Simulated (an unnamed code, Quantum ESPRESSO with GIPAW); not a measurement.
# Working through the 71Ga shielding tensor of GaN

A GIPAW calculation (PBE, plane-wave PAW, Quantum ESPRESSO with GIPAW in a patched development version; no macroscopic shape term) gives this shielding tensor, in ppm and Cartesian axes, for one Ga site of GaN (atom 1; GaN4; site symmetry 3m):

```
   1368.01        0.00        0.00
      0.00     1368.01        0.00
      0.00        0.00     1327.35
```

The cell is the P6_3mc form of a database entry, atoms relaxed, static and at 0 K.

**Task.** Find the isotropic shielding, the principal values, span and skew, and the reduced anisotropy and asymmetry.

1. The isotropic value is a third of the trace: (1368.01 + 1368.01 + 1327.35) / 3 = 1354.5 ppm.

2. Line positions depend to first order on the symmetric part alone, (σ + σᵀ)/2, which here differs from the tensor by rounding at most. Less the isotropic value it is

```
     13.55        0.00        0.00
      0.00       13.55        0.00
      0.00        0.00      -27.11
```

3. For this traceless matrix D, let p = tr(D²)/6 = 183.7 and q = det(D)/2 = -2490. With φ = arccos(q / p^(3/2)) / 3 = 60.00°, the eigenvalues are 2√p cos(φ + 120°·m): 13.6, 13.6 and -27.1. So σ11 = 1327.3, σ22 = 1368.0 and σ33 = 1368.0 ppm.

4. Span Ω = σ33 − σ11 = 40.7 ppm. Skew κ = 3(σ_iso − σ22)/Ω = -1.00.

5. In the Haeberlen order, zz is the value farthest from σ_iso (1327.3), yy the nearest (1368.0). The reduced anisotropy is σ_zz − σ_iso = -27.1 ppm and η = (σ_yy − σ_xx)/(σ_zz − σ_iso) = 0.00. η = 0 and κ = ±1 follow from the axis through the site.

6. From the shielding alone, a static powder pattern of a rigid site is 40.7 ppm wide, with its peak 0.0 ppm from the most shielded edge; the quadrupolar coupling of this nucleus reshapes it and can swamp it.

Measured cost of this study's runs, whether or not they are used above (PBE, GaN, 4 atoms, k-mesh 10×10×6, cutoff 70 Ry), all on 4 MPI ranks of Arm Neoverse V1, shared host:

| program | run | wall time |
| --- | --- | --- |
| Quantum ESPRESSO's pw.x | SCF | 72 s |
| Quantum ESPRESSO's gipaw.x | NMR shieldings | 11 min |

Each time is that of one step. Some steps read the files of earlier runs, which need not all be listed here.

[Banner, clock, file and message-heading lines were taken out of the pw.x and gipaw.x logs.]

[Logs are printed without paths, hosts, clocks, repeated set-up lines and the standing remarks that a program may print on its own settings, such as how far it seeks lower states.]

[Hosts, paths, dates, database ids (printed as entryN), source tags and the programs' standing remarks are cut or masked in the printed files.]

[This study's Quantum ESPRESSO runs used a patched development version (8.0dev).]
